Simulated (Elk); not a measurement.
**Optical spectrum of LiBr, level by level**

How far do the settings move the optical read-outs of LiBr?

Calculated with Elk 11.2.3 (patched build); DFT, LDA, all-electron APW+lo, Dirac cores, scalar-relativistic bands, independent-particle optical response without local fields.

Report form: the programs' logs are mostly left out.

### 1. The starting structure

Symmetry: Fm-3m, No. 225, cubic system. Conventional cell: a = 5.501 Å, b = 5.501 Å, c = 5.501 Å, α = 90.00°, β = 90.00°, γ = 90.00°. Br has 6 Li at 2.75 Å nearest. Nearest to Li lie 6 Br at 2.75 Å. Farther neighbours and most contacts between anions are not listed.

Structure file:

```cif
data_structure
_symmetry_space_group_name_H-M 'Fm-3m'
_symmetry_Int_Tables_number 225
_cell_length_a 5.5013
_cell_length_b 5.5013
_cell_length_c 5.5013
_cell_angle_alpha 90.000
_cell_angle_beta 90.000
_cell_angle_gamma 90.000
_cell_volume 166.49
loop_
_atom_site_label
_atom_site_type_symbol
_atom_site_symmetry_multiplicity
_atom_site_Wyckoff_symbol
_atom_site_fract_x
_atom_site_fract_y
_atom_site_fract_z
_atom_site_occupancy
Br1 Br 4 b 0.50000 0.00000 0.00000 1
Li1 Li 4 a 0.00000 0.00000 0.00000 1
```

### 2. Ground state

First the ground state: is it a metal or has it a gap?

This step: DFT, LDA, all-electron APW+lo, Dirac cores, scalar-relativistic bands, ground state (Elk 11.2.3 (patched build)).

File elk.in:

```
tasks
  0
  120

xctype
  3

nempty
  12

lorbcnd
  .true.

rgkmax
  7.0

swidth
  0.0018375

maxscl
  100

epsengy
  1e-05

sppath
  './'

avec
  0.000000000000 5.197975164702 5.197975164702
  5.197975164702 0.000000000000 5.197975164702
  5.197975164702 5.197975164702 0.000000000000

atoms
  2
  'Br.in'
  1
  0.500000000000 0.500000000000 0.500000000000   0.000 0.000 0.000
  'Li.in'
  1
  0.000000000000 0.000000000000 0.000000000000   0.000 0.000 0.000

ngridk
  10 10 10
```

On the command line:

```console
OMP_NUM_THREADS=4 elk
```

Elapsed: 6.1 s, on 4 threads of Arm Neoverse V2, shared host; peak memory 0.07 GiB; 20 s of CPU time.

Read-outs, printed or worked out from the files:

```
total energy           : -2611 Ha
Fermi energy           : 1.655 eV
DOS at the Fermi level : 2.00e-9 states/eV/cell
gap on the k-mesh      : 4.637 eV
direct gap on the mesh : 4.643 eV
```

There is a gap, 4.64 eV on this mesh (points off the mesh can give less), so no carriers' term is needed.

### 3. Independent particles

The spectrum is a sum over vertical transitions between filled and empty bands at the fixed density, so many empty bands are needed.

This step: DFT, LDA, all-electron APW+lo, Dirac cores, scalar-relativistic bands, independent-particle optical response without local fields (Elk 11.2.3 (patched build)).

Edit elk.in of step 2 so:

```diff
@@ -1,4 +1,6 @@
 tasks
-  0
-  120
+  121
+
+optcomp
+  1 1
 
@@ -17,9 +19,7 @@
 swidth
-  0.0018375
+  0.0055124
 
-maxscl
-  100
-
-epsengy
-  1e-05
+wplot
+  400 100 0
+  0.0 0.58799
```

On the command line:

```console
OMP_NUM_THREADS=4 elk
```

It took 0.96 s on 4 threads; peak memory 0.04 GiB.

This step gave:

```
electronic dielectric constant ε∞, mean over x, y and z (by symmetry where fewer were run) : 3.877
main peak of Im epsilon, first axis                                                        : 7.633 eV
```

Values under the direct gap are tails of Lorentzian lines. Table of Im ε, E ∥ x by photon energy; read off at these points:

photon energy (eV), Im ε, E ∥ x and a bar:
```
     0.00       0.00 
     0.50       0.01 
     1.00       0.01 
     1.50       0.02 
     2.00       0.03 
     2.50       0.05 
     3.00       0.06 
     3.50       0.09 
     4.00       0.14 #
     4.50       0.30 #
     5.00       0.93 ###
     5.50       2.02 #######
     6.00       4.50 ################
     6.12       5.27 ###################
     6.50       4.67 #################
     7.00       6.58 ########################
     7.50       7.54 ############################
     7.64       8.21 ##############################
     8.00       4.02 ###############
     8.50       6.98 ##########################
     8.80       7.93 #############################
     9.00       7.07 ##########################
     9.50       5.16 ###################
    10.00       4.38 ################
    10.50       3.80 ##############
    11.00       2.82 ##########
    11.50       1.95 #######
    12.00       1.59 ######
    12.50       0.80 ###
    13.00       1.00 ####
    13.50       0.69 ###
    14.00       0.69 ###
    14.50       0.65 ##
    15.00       0.76 ###
    15.50       0.66 ##
```

### 4. RPA with local fields

Local fields let the induced charge screen the field inside the cell, which as a rule lowers ε, most along directions where the density is uneven.

This step: DFT, LDA, all-electron APW+lo, Dirac cores, scalar-relativistic bands, RPA, optical limit (Elk 11.2.3 (patched build)).

Edit elk.in of step 3 so:

```diff
@@ -1,3 +1,9 @@
 tasks
-  121
+  320
+
+fxctype
+  1
+
+gmaxrf
+  2.0
```

On the command line:

```console
OMP_NUM_THREADS=4 elk
```

Run time: 70 s. Hardware: 4 threads; peak memory 0.06 GiB; 4.4 min of CPU time.

Numbers from this step:

| Quantity | Value |
| --- | --- |
| electronic dielectric constant ε∞, mean over x, y and z (by symmetry where fewer were run) | 3.302 |
| main peak of Im epsilon, first axis | 7.677 eV |

The runs together. Table of Im ε by photon energy; read off at these points:

```csv
photon energy (eV),base run,RPA with local fields
0.00,0,-
0.50,0.00703,0.00545
1.00,0.0145,0.0112
1.50,0.0229,0.0178
2.00,0.0330,0.0257
2.50,0.0459,0.0359
3.00,0.0636,0.0501
3.50,0.0906,0.0720
4.00,0.139,0.113
4.50,0.296,0.254
5.00,0.930,0.835
5.50,2.02,1.76
6.00,4.50,3.77
6.12,5.27,4.48
6.50,4.67,4.01
7.00,6.58,5.05
7.50,7.54,5.10
7.64,8.21,5.86
7.68,8.10,5.91
8.00,4.02,2.78
8.50,6.98,3.57
8.80,7.93,4.23
9.00,7.07,4.18
9.50,5.16,3.43
10.00,4.38,3.64
10.50,3.80,3.26
11.00,2.82,3.23
11.50,1.95,2.42
12.00,1.59,2.63
12.50,0.804,1.14
13.00,0.997,1.18
13.50,0.690,0.786
14.00,0.686,0.738
14.50,0.645,0.603
15.00,0.763,0.650
15.50,0.662,0.687
```

ε∞ goes from 3.88 to 3.30 and the main peak goes from 7.63 to 7.68 eV, at 11 times the base run's time with the bands' step included (this step alone took 70 s, against 0.96 s).

### 5. Bootstrap kernel

The bootstrap kernel takes its long-range strength from the dielectric function itself, with no typed parameter.

This step: DFT, LDA, all-electron APW+lo, Dirac cores, scalar-relativistic bands, linear-response TDDFT with the bootstrap kernel, optical limit (Elk 11.2.3 (patched build)).

Edit elk.in of step 4 so:

```diff
@@ -4,3 +4,3 @@
 fxctype
-  1
+  210
```

On the command line:

```console
OMP_NUM_THREADS=4 elk
```

It took 70 s on 4 threads; peak memory 0.06 GiB; 4.4 min of CPU time.

This step gave:

| Item | Value |
| --- | --- |
| electronic dielectric constant ε∞, mean over x, y and z (by symmetry where fewer were run) | 3.784 |
| main peak of Im epsilon, first axis | 6.016 eV |

The Im ε has structure finer than the step of the table below, so its rows give means over 0.5 eV, whole bins alone (the curve runs from 0.0400 to 16.0 eV). Peaks (eV: height): RPA with local fields 6.12: 4.48, 6.96: 5.16, 7.68: 5.91, 8.88: 4.39; bootstrap kernel 6.00: 8.34, 6.88: 6.72, 7.52: 5.96, 8.80: 4.32.

The runs together. The Im ε by photon energy; means over each step:

```csv
photon energy (eV),RPA with local fields,bootstrap kernel
0.5,0.00546,0.00807
1.0,0.0113,0.0168
1.5,0.0179,0.0268
2.0,0.0258,0.0393
2.5,0.0361,0.0561
3.0,0.0504,0.0807
3.5,0.0727,0.122
4.0,0.115,0.207
4.5,0.268,0.545
5.0,0.745,1.75
5.5,1.80,4.65
6.0,3.58,7.06
6.5,3.88,5.54
7.0,4.39,5.56
7.5,5.03,5.44
8.0,3.41,2.97
8.5,3.57,3.88
9.0,4.10,3.86
9.5,3.47,3.22
10.0,3.60,3.19
10.5,3.34,2.89
11.0,3.12,2.54
11.5,2.61,2.09
12.0,2.54,1.86
12.5,1.28,0.958
13.0,1.18,0.956
13.5,0.811,0.675
14.0,0.715,0.620
14.5,0.603,0.539
15.0,0.649,0.600
15.5,0.678,0.616
```

Against “RPA with local fields”: ε∞ goes from 3.30 to 3.78 and the main peak, at 7.68 eV before, now lies at 6.02 eV, at about the same cost with the bands' step included (this step alone took 70 s, against 70 s).

### 6. Ground state with PBE

The potential changes, so the ground state is converged anew from the last density.

This step: DFT, PBE, all-electron APW+lo, Dirac cores, scalar-relativistic bands, ground state (Elk 11.2.3 (patched build)).

Edit elk.in of step 5 so:

```diff
@@ -1,15 +1,7 @@
 tasks
-  320
-
-fxctype
-  210
-
-gmaxrf
-  2.0
-
-optcomp
-  1 1
+  1
+  120
 
 xctype
-  3
+  20
 
@@ -25,7 +17,9 @@
 swidth
-  0.0055124
+  0.0018375
 
-wplot
-  400 100 0
-  0.0 0.58799
+maxscl
+  100
+
+epsengy
+  1e-05
```

On the command line:

```console
OMP_NUM_THREADS=4 elk
```

It took 7.6 s on 4 threads; peak memory 0.08 GiB.

Read-outs, printed or worked out from the files:

- total energy: -2614 Ha
- Fermi energy: 1.898 eV
- gap on the k-mesh: 4.938 eV
- direct gap on the mesh: 4.942 eV

With PBE the gap on the mesh is 4.94 eV, against 4.64 eV in the first ground state.

### 7. Functional PBE

Another local or semilocal functional on the same cell shows how much of the result is the choice of functional.

This step: DFT, PBE, all-electron APW+lo, Dirac cores, scalar-relativistic bands, independent-particle optical response without local fields (Elk 11.2.3 (patched build)).

Edit elk.in of step 6 so:

```diff
@@ -1,4 +1,6 @@
 tasks
-  1
-  120
+  121
+
+optcomp
+  1 1
 
@@ -17,9 +19,7 @@
 swidth
-  0.0018375
+  0.0055124
 
-maxscl
-  100
-
-epsengy
-  1e-05
+wplot
+  400 100 0
+  0.0 0.58799
```

On the command line:

```console
OMP_NUM_THREADS=4 elk
```

Elapsed: 1 s, on 4 threads; peak memory 0.04 GiB; 4 s of CPU time.

Read-outs, printed or worked out from the files:

```
electronic dielectric constant ε∞, mean over x, y and z (by symmetry where fewer were run) : 3.725
main peak of Im epsilon, first axis                                                        : 7.859 eV
```

The runs together. Im ε against photon energy; read off at these points:

```csv
photon energy (eV),base run,functional PBE
0.00,0,0
0.50,0.00703,0.00614
1.00,0.0145,0.0126
1.50,0.0229,0.0199
2.00,0.0330,0.0284
2.50,0.0459,0.0390
3.00,0.0636,0.0531
3.50,0.0906,0.0733
4.00,0.139,0.106
4.50,0.296,0.172
5.00,0.930,0.424
5.50,2.02,1.04
6.00,4.50,2.83
6.12,5.27,3.05
6.50,4.67,4.54
7.00,6.58,4.56
7.50,7.54,6.23
7.64,8.21,6.68
7.84,5.71,8.27
8.00,4.02,6.28
8.50,6.98,6.42
8.80,7.93,7.41
9.00,7.07,7.82
9.50,5.16,5.43
10.00,4.38,5.44
10.50,3.80,3.91
11.00,2.82,2.84
11.50,1.95,2.09
12.00,1.59,1.96
12.50,0.804,0.975
13.00,0.997,1.12
13.50,0.690,0.756
14.00,0.686,0.801
14.50,0.645,0.651
15.00,0.763,0.776
15.50,0.662,0.790
```

ε∞ goes from 3.88 to 3.73 and the main peak goes from 7.63 to 7.86 eV, at about the same cost with the bands' step included (this step alone took 1 s, against 0.96 s).

### 8. Ground state with TB-mBJ

This step: DFT, mBJ, all-electron APW+lo, Dirac cores, scalar-relativistic bands, ground state (Elk 11.2.3 (patched build)).

Edit elk.in of step 7 so:

```diff
@@ -1,9 +1,10 @@
 tasks
-  121
-
-optcomp
-  1 1
+  1
+  120
 
 xctype
-  20
+  100 208 12
+
+metagga
+  .true.
 
@@ -19,7 +20,9 @@
 swidth
-  0.0055124
+  0.0018375
 
-wplot
-  400 100 0
-  0.0 0.58799
+maxscl
+  100
+
+epsengy
+  1e-05
```

On the command line:

```console
OMP_NUM_THREADS=4 elk
```

Run time: 16 s. Hardware: 4 threads; peak memory 0.15 GiB; 50 s of CPU time.

This step gave:

| Item | Value |
| --- | --- |
| Fermi energy | 2.057 eV |
| gap on the k-mesh | 6.727 eV |
| direct gap on the mesh | 6.727 eV |

With TB-mBJ the gap on the mesh is 6.73 eV, against 4.64 eV in the first ground state.

### 9. Functional TB-mBJ

The TB-mBJ potential is a meta-GGA potential fitted to gaps; it has no energy functional, so it serves for bands and spectra only.

This step: DFT, mBJ, all-electron APW+lo, Dirac cores, scalar-relativistic bands, independent-particle optical response without local fields (Elk 11.2.3 (patched build)).

Edit elk.in of step 8 so:

```diff
@@ -1,4 +1,6 @@
 tasks
-  1
-  120
+  121
+
+optcomp
+  1 1
 
@@ -20,9 +22,7 @@
 swidth
-  0.0018375
+  0.0055124
 
-maxscl
-  100
-
-epsengy
-  1e-05
+wplot
+  400 100 0
+  0.0 0.58799
```

On the command line:

```console
OMP_NUM_THREADS=4 elk
```

Run time: 1.1 s. Hardware: 4 threads; peak memory 0.05 GiB; 4.2 s of CPU time.

This step gave:

```
electronic dielectric constant ε∞, mean over x, y and z (by symmetry where fewer were run) : 3.062
main peak of Im epsilon, first axis                                                        : 9.229 eV
```

TB-mBJ gaps from this build of Elk lie 0.1 to 0.25 eV off published all-electron values in test cases.

The runs together. The Im ε by photon energy; read off at these points:

```csv
photon energy (eV),base run,functional TB-mBJ
0.00,0,0
0.50,0.00703,0.00311
1.00,0.0145,0.00634
1.50,0.0229,0.00979
2.00,0.0330,0.0136
2.50,0.0459,0.0180
3.00,0.0636,0.0232
3.50,0.0906,0.0296
4.00,0.139,0.0377
4.50,0.296,0.0485
5.00,0.930,0.0638
5.50,2.02,0.0872
6.00,4.50,0.128
6.12,5.27,0.142
6.50,4.67,0.227
7.00,6.58,0.651
7.50,7.54,1.87
7.64,8.21,2.24
8.00,4.02,4.31
8.50,6.98,4.51
8.80,7.93,7.03
9.00,7.07,6.03
9.24,5.84,7.90
9.50,5.16,4.93
10.00,4.38,6.09
10.28,3.98,7.04
10.50,3.80,6.71
11.00,2.82,5.29
11.50,1.95,4.21
12.00,1.59,3.51
12.50,0.804,2.37
13.00,0.997,2.04
13.50,0.690,1.57
14.00,0.686,0.981
14.50,0.645,0.923
15.00,0.763,0.751
15.50,0.662,0.777
```

ε∞ goes from 3.88 to 3.06 and the main peak goes from 7.63 to 9.23 eV, at 2.4 times the base run's time with the bands' step included (this step alone took 1.1 s, against 0.96 s).

### 10. RPA with local fields, TB-mBJ

This step: DFT, mBJ, all-electron APW+lo, Dirac cores, scalar-relativistic bands, RPA, optical limit (Elk 11.2.3 (patched build)).

Edit elk.in of step 9 so:

```diff
@@ -1,3 +1,9 @@
 tasks
-  121
+  320
+
+fxctype
+  1
+
+gmaxrf
+  2.0
```

On the command line:

```console
OMP_NUM_THREADS=4 elk
```

Elapsed: 1.8 min, on 4 threads; peak memory 0.1 GiB; 7.1 min of CPU time.

Numbers from this step:

* electronic dielectric constant ε∞, mean over x, y and z (by symmetry where fewer were run): 2.550
* main peak of Im epsilon, first axis: 9.262 eV

TB-mBJ gaps from this build of Elk lie 0.1 to 0.25 eV off published all-electron values in test cases.

The runs together. Table of Im ε by photon energy; read off at these points:

```csv
photon energy (eV),functional TB-mBJ,"RPA with local fields, TB-mBJ"
0.00,0,-
0.50,0.00311,0.00214
1.00,0.00634,0.00435
1.50,0.00979,0.00672
2.00,0.0136,0.00934
2.50,0.0180,0.0123
3.00,0.0232,0.0159
3.50,0.0296,0.0203
4.00,0.0377,0.0259
4.50,0.0485,0.0335
5.00,0.0638,0.0442
5.50,0.0872,0.0610
6.00,0.128,0.0910
6.50,0.227,0.172
7.00,0.651,0.542
7.50,1.87,1.51
8.00,4.31,3.38
8.50,4.51,2.95
8.76,7.16,4.53
9.00,6.03,3.76
9.24,7.90,5.04
9.28,7.56,5.06
9.50,4.93,3.00
10.00,6.09,2.58
10.28,7.04,2.65
10.50,6.71,2.68
11.00,5.29,3.22
11.50,4.21,2.79
12.00,3.51,2.77
12.50,2.37,2.64
13.00,2.04,2.48
13.50,1.57,2.08
14.00,0.981,2.13
14.50,0.923,1.14
15.00,0.751,0.897
15.50,0.777,0.985
```

Against “functional TB-mBJ”: ε∞ goes from 3.06 to 2.55 and the main peak goes from 9.23 to 9.26 eV, at 7.2 times that run's time with the bands' step included (this step alone took 1.8 min, against 1.1 s).

### 11. Bootstrap kernel, TB-mBJ

A long-range kernel whose strength is iterated with ε.

This step: DFT, mBJ, all-electron APW+lo, Dirac cores, scalar-relativistic bands, linear-response TDDFT with the bootstrap kernel, optical limit (Elk 11.2.3 (patched build)).

Edit elk.in of step 10 so:

```diff
@@ -4,3 +4,3 @@
 fxctype
-  1
+  210
```

On the command line:

```console
OMP_NUM_THREADS=4 elk
```

Elapsed: 1.8 min, on 4 threads; peak memory 0.1 GiB; 7.1 min of CPU time.

Read-outs, printed or worked out from the files:

- electronic dielectric constant ε∞, mean over x, y and z (by symmetry where fewer were run): 2.934
- main peak of Im epsilon, first axis: 7.844 eV

TB-mBJ gaps from this build of Elk lie 0.1 to 0.25 eV off published all-electron values in test cases.

(Continued in part 2 of 2.)

[Machine, clock and banner lines and Python warnings are left out of the logs.]

[Logs are printed without paths, hosts, clocks, repeated set-up lines and the standing remarks that a program may print on its own settings, such as how far it seeks lower states.]

[Hosts, paths, dates, database ids (printed as entryN), source tags and the programs' standing remarks are cut or masked in the printed files.]
